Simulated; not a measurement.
## Charge state 0 of N_C in SiC (P6_3mc)

Aim: the structure, spin and electronic states of N_C in SiC (P6_3mc) with charge 0. The model is a cell of 108 host atoms with 1 C taken out and 1 N put in.

Main program and level: unnamed code; plane-wave PAW DFT, r2SCAN; relaxation and single points of a defect supercell.

## Step 1: The structure

The cell holds 108 atoms: 54 Si, 53 C and 1 N. Its edges and angles: a = 9.236 Å, b = 9.236 Å, c = 15.108 Å, α = 90.0°, β = 90.0°, γ = 120.0°. It derives from SiC (space group P6_3mc). Nearest the centre at fractional (0.556, 0.444, 0.542): N59 at 0.00 Å, Si89 at 1.89 Å, Si53 at 1.89 Å, Si101 at 1.89 Å, Si51 at 1.89 Å, C23 at 3.08 Å, C47 at 3.08 Å, C11 at 3.08 Å.

Known beforehand: the electronic dielectric constant, (7.09, 7.09, 7.35), and the static one, (10.43, 10.43, 10.95), computed on the host (DFPT, PBEsol, on the r2SCAN cell), and a cell off the functional's own equilibrium shifts the ionic part.

The cell's shortest repeat is 9.2 Å.

The total moment is held at 1 μB.

## Step 2: Relaxation, r2SCAN

Random displacements of about 0.05 Å break the site symmetry at the start, so that the relaxation can reach a distorted minimum if there is one. Forces are taken at one point at (¼, ¼, ¼). The electron count is odd, so at least one spin is unpaired; this run locks the moment at 1 μB.

The input, q0_M1.relax/input.yaml:

```yaml
crystal:
  lattice:
    - [3.07866498, 0.0, 0.0]
    - [-1.53933249, 2.66620208, 0.0]
    - [0.0, 0.0, 15.1078644]
  atoms:
    - { symbol: Si, position: [0.33333333, 0.66666667, 0.8329854] }
    - { symbol: Si, position: [0.66666667, 0.33333333, 0.3329854] }
    - { symbol: Si, position: [0.66666667, 0.33333333, 0.66650102] }
    - { symbol: Si, position: [0.33333333, 0.66666667, 0.16650102] }
    - { symbol: Si, position: [0.0, 0.0, 0.49972248] }
    - { symbol: Si, position: [0.0, 0.0, 0.99972248] }
    - { symbol: C, position: [0.0, 0.0, 0.87436694] }
    - { symbol: C, position: [0.0, 0.0, 0.37436694] }
    - { symbol: C, position: [0.33333333, 0.66666667, 0.70799668] }
    - { symbol: C, position: [0.66666667, 0.33333333, 0.20799668] }
    - { symbol: C, position: [0.66666667, 0.33333333, 0.54152848] }
    - { symbol: C, position: [0.33333333, 0.66666667, 0.04152848] }
  supercell: [3, 3, 1]
  defects: [{ substitution: { at: 58, symbol: "N" } }]
basis:
  ecutwfc: 500
  xc_grid: 2
hamiltonian:
  xc: r2scan
  pseudopotentials: { kind: paw, paw: { folder: soft_1 } }
kpoints:
  mp_grid: { grid: [1, 1, 1], shift: [0.25, 0.25, 0.25] }
magnetization:
  spin_polarized: true
  initial_magnetization: 1
  spin_locking: { lock_magnetization: hard }
scf:
  occupations: { method: fixed }
  max_iter: 60
output:
  forces: true
  charged_corrections:
    epsilon: [7.09, 7.09, 7.35]
    static_epsilon: [10.43, 10.43, 10.95]
relax:
  f_tol: 0.02
  max_steps: 80
  random_displacement: { amplitude: 0.05, seed: 4482 }
checkpoint:
  write: "../q0_M1.relax.run"
  compress: false
  write_wavefunctions: true
  write_every: 100000
```

Launch:

```sh
$ dft run input.yaml --threads 4 --pin off --max-ram 15073MiB --backend cpu --events-out ev --progress --plain --runs-dir out
```

Numbers of over 12 decimals in the logs are rounded to 6 here.

The log of the run:

```text
[... repeated set-up lines and file paths are left out, and long positions are rounded to six places ...]
Warning: This run holds its total moment fixed (magnetization.spin_locking.lock_magnetization: hard) and mixes its density by anderson or broyden (scf.mixing.algorithm, typed or taken by auto). [...]
Engine: dft, aarch64-unknown-linux-gnu
Pseudopotentials: kind: paw
Pseudopotential: Si, paw, valence charge 4, recommended cutoff 500 eV (meta_gga), soft_1/Si.paw
Pseudopotential: C, paw, valence charge 4, recommended cutoff 500 eV (meta_gga), soft_1/C.paw
Pseudopotential: N, paw, valence charge 5, recommended cutoff 500 eV (meta_gga), soft_1/N.paw
Functional definition: r2SCAN
  parameter k0 = 0.174
  parameter k1 = 0.065
  parameter a1 = 4.9479
  exchange = r2scan_x(k0 = k0, k1 = k1, a1 = a1)
  correlation = r2scan_c
Crystal: 108 atoms, lattice volume = 1116.095 Å³
Basis set: ecut = 500 eV, 28399 PW (Γ), exchange–correlation on 144×144×240 points (8 copies of the dense FFT grid, shifted against one another)
Bands: 325, of which v1, the nominal top of the filled ones, is band 217 counted from 1 (216 counted from 0)
Symmetry: 1 space group operations
k-points: 1
Non-local potential: Si, projectors of the file, l = 0: 2, l = 1: 2, l = 2: 1
Non-local potential: C, projectors of the file, l = 0: 2, l = 1: 2, l = 2: 1
Non-local potential: N, projectors of the file, l = 0: 2, l = 1: 2, l = 2: 1
PAW form: soft (Blöchl's): semilocal exchange-correlation on the pseudo side does not see the compensation charge
PAW frozen core: Si, regenerated for the run's functional (the file was generated under x = pbe(κ = 0.804, μ = 0.219515), c = pbe(β = 0.066725))
PAW frozen core: C, regenerated for the run's functional (the file was generated under x = pbe(κ = 0.804, μ = 0.219515), c = pbe(β = 0.066725))
PAW frozen core: N, regenerated for the run's functional (the file was generated under x = pbe(κ = 0.804, μ = 0.219515), c = pbe(β = 0.066725))
PAW one-centre angular grid: Si, 302 points (default); XC on 160 Gauss nodes
PAW one-centre angular grid: C, 302 points (default); XC on 219 of its mesh's 2255 points in the sphere
PAW one-centre angular grid: N, 302 points (default); XC on 160 Gauss nodes
Initial density: superposition of atomic densities (chi_scale 0.1, normalization cell, long waves kept (reshape's long-wave potential 0.40 eV rms))
Starting moments: Σ|m| = 1 μB on 108 of 108 sites
Initial wavefunctions: pseudopotential atomic-orbital guess
Functional: x = r2scan, c = r2scan; τ floored in thin density (d = 2e-4 eV/Å³)
SCF iter   1: F=—  HF=-48341.880594 eV  |F-HF|=—  |Δ(HF+E_count)|=         —  Δρ=7.24e-2 (↑7.19e-2 ↓7.24e-2)  dr2=3.00e2  dr2_τ=7.48e0  dr2_m=5.93e-3  M=1.000 μB ∫|m|=1.002 μB  β_m=1.20  ethr=3.10e-3  ⟨swp⟩=5.0  Hψ=2222  notcnv=0  defer=208
preconditioner: auto → Resta (q_TF=auto, 2.330 Å⁻¹)  ε∞=3.8  [insulator: Δε(μ)=0.054 eV  Ē_g=13.765 eV  n_scr=244 (ndim 8)  ℏωp=23.1 eV  f_vac=0.000  ε∞_Penn≈3.8]
spin=Collinear: Resta preconditioning applied to the charge; magnetization (m = ρ↑ − ρ↓) channel mixes plain (no charge-response kernel on spin).
SCF iter   2: F=—  HF=-48282.901537 eV  |F-HF|=—  |Δ(HF+E_count)|=    5.90e1  Δρ=4.19e-2 (↑4.18e-2 ↓4.19e-2)  dr2=9.82e1  dr2_τ=3.99e-1  dr2_m=1.42e-3  M=1.000 μB ∫|m|=1.095 μB  β_m=1.20  ethr=3.10e-3  ⟨swp⟩=3.0  Hψ=1110  notcnv=0  defer=211  κ⁻¹=1.0e0(r=1)
SCF iter   3: F=—  HF=-48264.371475 eV  |F-HF|=—  |Δ(HF+E_count)|=    1.85e1  Δρ=1.59e-2 (↑1.58e-2 ↓1.59e-2)  dr2=8.28e0  dr2_τ=3.71e-2  dr2_m=4.86e-3  M=1.000 μB ∫|m|=1.328 μB  β_m=1.20  ethr=3.10e-3  ⟨swp⟩=3.5  Hψ=1004  notcnv=0  defer=211  κ⁻¹=6.1e-2(r=2)
SCF iter   4: F=—  HF=-48265.048630 eV  |F-HF|=—  |Δ(HF+E_count)|=   6.77e-1  Δρ=1.07e-2 (↑1.07e-2 ↓1.07e-2)  dr2=3.02e0  dr2_τ=1.55e-2  dr2_m=1.02e-3  M=1.000 μB ∫|m|=1.244 μB  β_m=1.20  ethr=1.91e-3  ⟨swp⟩=3.0  Hψ=1050  notcnv=0  defer=212  κ⁻¹=5.1e-3(r=3)
SCF iter   5: F=—  HF=-48265.499752 eV  |F-HF|=—  |Δ(HF+E_count)|=   4.51e-1  Δρ=2.38e-3 (↑2.35e-3 ↓2.38e-3)  dr2=2.67e-1  dr2_τ=1.22e-3  dr2_m=1.81e-3  M=1.000 μB ∫|m|=1.184 μB  β_m=1.20  ethr=6.98e-4  ⟨swp⟩=2.5  Hψ=881  notcnv=0  defer=213  κ⁻¹=3.9e-4(r=4)
SCF iter   6: F=—  HF=-48265.532641 eV  |F-HF|=—  |Δ(HF+E_count)|=   3.29e-2  Δρ=9.91e-4 (↑9.73e-4 ↓9.91e-4)  dr2=3.20e-2  dr2_τ=3.12e-4  dr2_m=3.49e-4  M=1.000 μB ∫|m|=1.165 μB  β_m=1.20  ethr=6.17e-5  ⟨swp⟩=3.0  Hψ=828  notcnv=0  defer=213  κ⁻¹=2.5e-4(r=5)
SCF iter   7: F=—  HF=-48265.539135 eV  |F-HF|=—  |Δ(HF+E_count)|=   6.49e-3  Δρ=5.04e-4 (↑4.98e-4 ↓5.04e-4)  dr2=6.88e-3  dr2_τ=4.89e-5  dr2_m=3.18e-5  M=1.000 μB ∫|m|=1.153 μB  β_m=1.20  ethr=7.38e-6  ⟨swp⟩=2.0  Hψ=825  notcnv=0  defer=213  κ⁻¹=1.6e-5(r=6)
SCF iter   8: F=—  HF=-48265.540125 eV  |F-HF|=—  |Δ(HF+E_count)|=   9.90e-4  Δρ=2.86e-4 (↑2.86e-4 ↓2.83e-4)  dr2=1.87e-3  dr2_τ=1.38e-5  dr2_m=2.47e-5  M=1.000 μB ∫|m|=1.151 μB  β_m=1.20  ethr=1.59e-6  ⟨swp⟩=2.5  Hψ=1032  notcnv=0  defer=213  κ⁻¹=6.5e-6(r=7)
SCF iter   9: F=—  HF=-48265.540999 eV  |F-HF|=—  |Δ(HF+E_count)|=   8.74e-4  Δρ=7.98e-5 (↑7.64e-5 ↓7.98e-5)  dr2=2.21e-4  dr2_τ=1.13e-6  dr2_m=3.73e-6  M=1.000 μB ∫|m|=1.152 μB  β_m=1.20  ethr=4.31e-7  ⟨swp⟩=2.0  Hψ=876  notcnv=0  defer=213  κ⁻¹=1.1e-6(r=8)
SCF iter  10: F=—  HF=-48265.541082 eV  |F-HF|=—  |Δ(HF+E_count)|=   8.30e-5  Δρ=3.12e-5 (↑3.02e-5 ↓3.12e-5)  dr2=4.33e-5  dr2_τ=1.98e-7  dr2_m=9.92e-7  M=1.000 μB ∫|m|=1.152 μB  β_m=1.20  ethr=5.10e-8  ⟨swp⟩=2.5  Hψ=876  notcnv=0  defer=213  κ⁻¹=5.9e-7(r=8)
SCF iter  11: F=—  HF=-48265.541088 eV  |F-HF|=—  |Δ(HF+E_count)|=   5.80e-6  Δρ=1.34e-5 (↑1.34e-5 ↓1.34e-5)  dr2=6.45e-6  dr2_τ=3.34e-8  dr2_m=5.24e-8  M=1.000 μB ∫|m|=1.152 μB  β_m=1.20  ethr=2.31e-9  ⟨swp⟩=4.5  Hψ=1850  notcnv=0  κ⁻¹=8.4e-7(r=8)
SCF iter  12: F=-48265.541086 eV  HF=-48265.541087 eV  |F-HF|=2.05e-7  |Δ(HF+E_count)|=   1.57e-6  Δρ=7.36e-6 (↑7.31e-6 ↓7.36e-6)  dr2=1.75e-6  dr2_τ=1.17e-8  dr2_m=2.98e-8  M=1.000 μB ∫|m|=1.152 μB  ethr=1.49e-9  ⟨swp⟩=3.5  Hψ=1458  notcnv=0
SCF 1 converged in 12 iterations: F = -48265.541086 eV  dr2 = 1.75e-6
  greatest PAW one-centre occupation: 0.810 electrons in one spin orbital (limit 2), on the N atom at site 58 (counted from 0), in its partial waves of l = 0
relax step   1: F+E_penalty+E_count = -48265.54108641 eV  Δ(F+E_penalty+E_count) = +0.000e0 eV  max|allowed force component| = 2.262e0 eV/Å  Δτ_max = 0.0000 Å  (12 SCF iters, dr2 threshold 1.00e-5 eV, accepted)
[... the SCF cycles and remarks between the steps are left out from here to the last step ...]
relax step   2: F+E_penalty+E_count = -48268.21912587 eV  Δ(F+E_penalty+E_count) = -2.678e0 eV  max|allowed force component| = 1.235e0 eV/Å  Δτ_max = 0.0635 Å  (7 SCF iters, dr2 threshold 1.00e-4 eV, accepted)
relax step   3: F+E_penalty+E_count = -48269.18421065 eV  Δ(F+E_penalty+E_count) = -9.651e-1 eV  max|allowed force component| = 1.223e-1 eV/Å  Δτ_max = 0.0507 Å  (7 SCF iters, dr2 threshold 9.53e-5 eV, accepted)
relax step   4: F+E_penalty+E_count = -48269.18859456 eV  Δ(F+E_penalty+E_count) = -4.384e-3 eV  max|allowed force component| = 2.257e-2 eV/Å  Δτ_max = 0.0071 Å  (8 SCF iters, dr2 threshold 9.35e-7 eV, accepted)
SCF iter   1: F=—  HF=-48269.189327 eV  |F-HF|=—  |Δ(HF+E_count)|=         —  Δρ=6.45e-5 (↑6.44e-5 ↓6.45e-5)  dr2=2.14e-4  dr2_τ=4.58e-5  dr2_m=1.15e-7  M=1.000 μB ∫|m|=1.157 μB  β_m=1.20  ethr=3.74e-7  ⟨swp⟩=4.5  Hψ=1341  notcnv=0  defer=213
SCF iter   2: F=—  HF=-48269.189318 eV  |F-HF|=—  |Δ(HF+E_count)|=   9.50e-6  Δρ=4.77e-5 (↑4.77e-5 ↓4.77e-5)  dr2=1.09e-4  dr2_τ=1.03e-7  dr2_m=1.31e-8  M=1.000 μB ∫|m|=1.157 μB  β_m=1.20  ethr=4.93e-8  ⟨swp⟩=1.0  Hψ=666  notcnv=0  defer=213  κ⁻¹=1.0e0(r=1)
SCF iter   3: F=—  HF=-48269.189293 eV  |F-HF|=—  |Δ(HF+E_count)|=   2.48e-5  Δρ=2.05e-5 (↑2.05e-5 ↓2.05e-5)  dr2=1.84e-5  dr2_τ=4.35e-8  dr2_m=2.76e-9  M=1.000 μB ∫|m|=1.157 μB  β_m=1.20  ethr=2.51e-8  ⟨swp⟩=3.0  Hψ=843  notcnv=0  defer=208  κ⁻¹=2.8e-1(r=2)
SCF iter   4: F=—  HF=-48269.188843 eV  |F-HF|=—  |Δ(HF+E_count)|=   4.50e-4  Δρ=7.71e-6 (↑7.65e-6 ↓7.71e-6)  dr2=2.61e-6  dr2_τ=8.86e-9  dr2_m=1.53e-9  M=1.000 μB ∫|m|=1.157 μB  β_m=1.20  ethr=4.25e-9  ⟨swp⟩=3.0  Hψ=875  notcnv=0  defer=208  κ⁻¹=9.6e-3(r=3)
SCF iter   5: F=—  HF=-48269.188843 eV  |F-HF|=—  |Δ(HF+E_count)|=   2.23e-7  Δρ=3.07e-6 (↑3.06e-6 ↓3.07e-6)  dr2=2.97e-7  dr2_τ=1.71e-9  dr2_m=4.88e-10  M=1.000 μB ∫|m|=1.157 μB  β_m=1.20  ethr=6.03e-10  ⟨swp⟩=2.0  Hψ=691  notcnv=0  defer=208  κ⁻¹=5.7e-4(r=4)
SCF iter   6: F=-48269.188843 eV  HF=-48269.188843 eV  |F-HF|=1.12e-8  |Δ(HF+E_count)|=   6.96e-8  Δρ=1.39e-6 (↑1.39e-6 ↓1.38e-6)  dr2=5.83e-8  dr2_τ=3.13e-10  dr2_m=3.51e-10  M=1.000 μB ∫|m|=1.157 μB  ethr=2.31e-11  ⟨swp⟩=4.0  Hψ=1849  notcnv=0
SCF 5 converged in 6 iterations: F = -48269.188843 eV  dr2 = 5.83e-8
relax step   5: F+E_penalty+E_count = -48269.18884316 eV  Δ(F+E_penalty+E_count) = -2.486e-4 eV  max|allowed force component| = 7.855e-3 eV/Å  Δτ_max = 0.0013 Å  (6 SCF iters, accepted)
NSCF: frozen V_eff on 1 k-points
the band table was solved once a step of the walk had ended and its energy, with any forces and stress, was formed, with the checks that follow a solve (3432 applications of the Hamiltonian). They found nothing against the state; [...]
iter 1 solved again at ethr=1.35e-11 eV; its pass at ethr=3.10e-3 eV (dr2=5.83e-8 eV) is discarded
SCF iter   1: F=—  HF=-48269.188843 eV  |F-HF|=—  |Δ(HF+E_count)|=         —  Δρ=1.39e-6 (↑1.39e-6 ↓1.38e-6)  dr2=5.83e-8  dr2_τ=3.13e-10  dr2_m=3.52e-10  M=1.000 μB ∫|m|=1.157 μB  β_m=1.20  ethr=1.35e-11  ⟨swp⟩=1.0  Hψ=1806  notcnv=0
SCF iter   2: F=-48269.188843 eV  HF=-48269.188843 eV  |F-HF|=1.19e-8  |Δ(HF+E_count)|=   5.87e-9  Δρ=1.01e-6 (↑1.01e-6 ↓1.01e-6)  dr2=3.04e-8  dr2_τ=1.58e-10  dr2_m=2.33e-11  M=1.000 μB ∫|m|=1.157 μB  ethr=1.35e-11  ⟨swp⟩=3.0  Hψ=1114  notcnv=0
SCF 6 converged in 2 iterations: F = -48269.188843 eV  dr2 = 3.04e-8
NSCF: frozen V_eff on 1 k-points
the band table was solved once a step of the walk had ended and its energy, with any forces and stress, was formed, with the checks that follow a solve (2098 applications of the Hamiltonian). They found nothing against the state; [...]
SCF converged after 2 iterations
Stability not checked: this state was not tested for a lower state beside it, because the mixer in use, unlike msr1, does not test its closes by its own steps (another_mixer; see scf.mixing.algorithm and scf.lower_state_search)
Magnetization: 1.0000 μB (217.0000 up, 216.0000 down)
Absolute magnetization: 1.1605 μB (∫|ρ↑−ρ↓|, with the PAW one-centre terms)
Spin contamination: 0.0011 ħ² per cell (⟨S²⟩ above its minimum at these occupations)
Per-site moments (μB) at R_I (Å): [(0.00137853, 0.776333), (0.001742, 0.775313), (0.00458127, 0.774805), [... 105 left out ...]
Free energy (F): -48269.188843 eV
Harris-Foulkes:  -48269.188843 eV  (|F-HF|=1.19e-8)
Internal energy: -48269.188843 eV  (E = F + TS)
E sigma→0 (E₀):  -48269.188843 eV
Fermi energy:    12.009894 (↑ 12.009894, ↓ 9.107341) eV
--- Per-component energies (eV) ---
  E_band       = 1358.295287
  E_kinetic    = 7248.000441
  E_local      = -5239.203463  (includes V_loc(G=0)·N_el)
  E_nonlocal   = 2388.195077
  E_hartree    = 1780.631736
  E_xc         = -5489.010491
  E_vxc        = -6380.548745  (∫ρ·V_xc dr)
  E_paw        = -33501.773868  (= ΣΔE_a)
  E_vpaw       = -517.200046  (= ΣTr[D̂ρ^β])
  E_aug_tail   = 0.000786  (compensation charges beyond the density's cutoff)
  E_vtau       = 297.787779  (kinetic-family band-sum trace: ∫τ·v_τ [+ j·A + Jᵃ·Aᵃ] dr)
  E_ewald      = -15450.559093
  E_core_change = -5.469968  (= ΣΔE_core)
  E_smearing   = -0.000000  (= −TS)
  E_closure    = -0.000000  (closes the sum)
  Σ components = -48269.188843   (vs F -48269.188843, Δ=0.00e0)
--- Forces (eV/Å), atoms counted from 1 ---
  atom   1  Si     0.00119766    -0.00043903     0.00047101
  atom   2  Si     0.00054548     0.00137059    -0.00129198
  [... 8 atoms left out ...]
  atom  11  C      0.00112035    -0.00095121    -0.00124719
  [... 11 atoms left out ...]
  atom  23  C      0.00157457     0.00075409    -0.00142162
  [... 23 atoms left out ...]
  atom  47  C      0.00209423    -0.00078988    -0.00106179
  [... 3 atoms left out ...]
  atom  51  Si    -0.00017206    -0.00070167    -0.00463033
  [... 1 atom left out ...]
  atom  53  Si    -0.00277519     0.00044836    -0.00048065
  [... 5 atoms left out ...]
  atom  59  N      0.00786212    -0.00249748     0.00141208
  [... 11 atoms left out ...]
  atom  71  C      0.00235563     0.00065284    -0.00193399
  [... 17 atoms left out ...]
  atom  89  Si    -0.00675893     0.00316468     0.00156764
  [... 11 atoms left out ...]
  atom 101  Si    -0.00225808     0.00244526    -0.00108117
  [... 5 atoms left out ...]
  atom 107  C      0.00184127     0.00113766    -0.00061440
  [... 1 atom left out ...]
  max |Σ_I F_I| component: 9.74e-2 eV/Å
--- Band table (eV) ---
  k-point 0 ↑: bands = ["-8.1869", "-6.3609", "-6.1155", "-5.9460", [... 317 left out ...] "18.0672", "18.1107", "18.1327", "18.1732"]
  k-point 0 ↓: bands = ["-8.1457", "-6.3471", "-6.0995", "-5.9294", [... 317 left out ...] "18.0839", "18.1311", "18.1495", "18.1938"]
--- Relaxed structure (5 steps of the walk, 5 accepted, 0 SCFs on fresh bases) ---
  F+E_penalty+E_count = -48269.18884316 eV   max|allowed force component| = 7.855e-3 eV/Å
  atoms:
    - { symbol: Si, position: [0.111794, 0.221107, 0.833060] }
    - { symbol: Si, position: [0.221395, 0.111897, 0.332965] }
    [... 8 atoms left out ...]
    - { symbol: C, position: [0.223421, 0.112596, 0.542009] }
    [... 11 atoms left out ...]
    - { symbol: C, position: [0.223397, 0.445201, 0.542059] }
    [... 23 atoms left out ...]
    - { symbol: C, position: [0.554728, 0.112287, 0.541742] }
    [... 3 atoms left out ...]
    - { symbol: Si, position: [0.556466, 0.443553, 0.669047] }
    [... 1 atom left out ...]
    - { symbol: Si, position: [0.329473, 0.332866, 0.499143] }
    [... 5 atoms left out ...]
    - { symbol: N, position: [0.555123, 0.444985, 0.541769] }
    [... 11 atoms left out ...]
    - { symbol: C, position: [0.555006, 0.776747, 0.542064] }
    [... 17 atoms left out ...]
    - { symbol: Si, position: [0.667786, 0.332356, 0.499995] }
    [... 11 atoms left out ...]
    - { symbol: Si, position: [0.667391, 0.670718, 0.499087] }
    [... 5 atoms left out ...]
    - { symbol: C, position: [0.887541, 0.776748, 0.542040] }
    [... 1 atom left out ...]
```

The job ended after 7.4 min (4 threads of Arm Neoverse V1, shared host; peak memory 5.3 GiB).

Step by step:

```tsv
step	energy less that of the first step (eV)	largest force component (eV/Å)
1	0.0000	2.2623
2	-2.6780	1.2348
3	-3.6431	0.1223
4	-3.6475	0.0226
5	-3.6478	0.0079
```

The atoms that moved most (Å, from the sites as typed, ahead of the random displacement, the mean shift of all atoms taken out):

```tsv
atom	dx	dy	dz	length
Si51	0.012	-0.008	0.036	0.038
C92	-0.028	0.018	0.018	0.038
Si101	-0.012	0.032	-0.013	0.036
Si53	-0.034	-0.005	-0.012	0.036
C57	0.013	-0.008	-0.021	0.026
Si49	0.018	-0.012	-0.007	0.022
C67	0.017	-0.012	-0.005	0.021
C32	-0.016	0.013	0.005	0.021
```

The largest force component ends at 0.0079 eV/Å, within the tolerance of 0.02 eV/Å. The energy fell by 3.65 eV, counted from the randomly displaced start.

Neighbours of N59 at the end:

```tsv
atom	distance (Å)
Si89	1.909
Si53	1.916
Si101	1.917
Si51	1.923
C57	3.049
C92	3.059
C71	3.065
C23	3.065
C11	3.067
C107	3.067
C95	3.070
C47	3.071
C45	3.071
C93	3.071
C56	3.077
C104	3.080
```

(Continued in part 2 of 2.)

[Logs are printed without paths, hosts, clocks, repeated set-up lines and the standing remarks that a program may print on its own settings, such as how far it seeks lower states.]

[Hosts, paths, dates, database ids (printed as entryN), source tags and the programs' standing remarks are cut or masked in the printed files.]

[A defect's name tells the site on which it was built; relaxed atoms can leave that site.]

[For some hosts the program warned that the k-mesh of the response run may be too coarse for force constants and the static dielectric constant; such warnings are not shown here.]
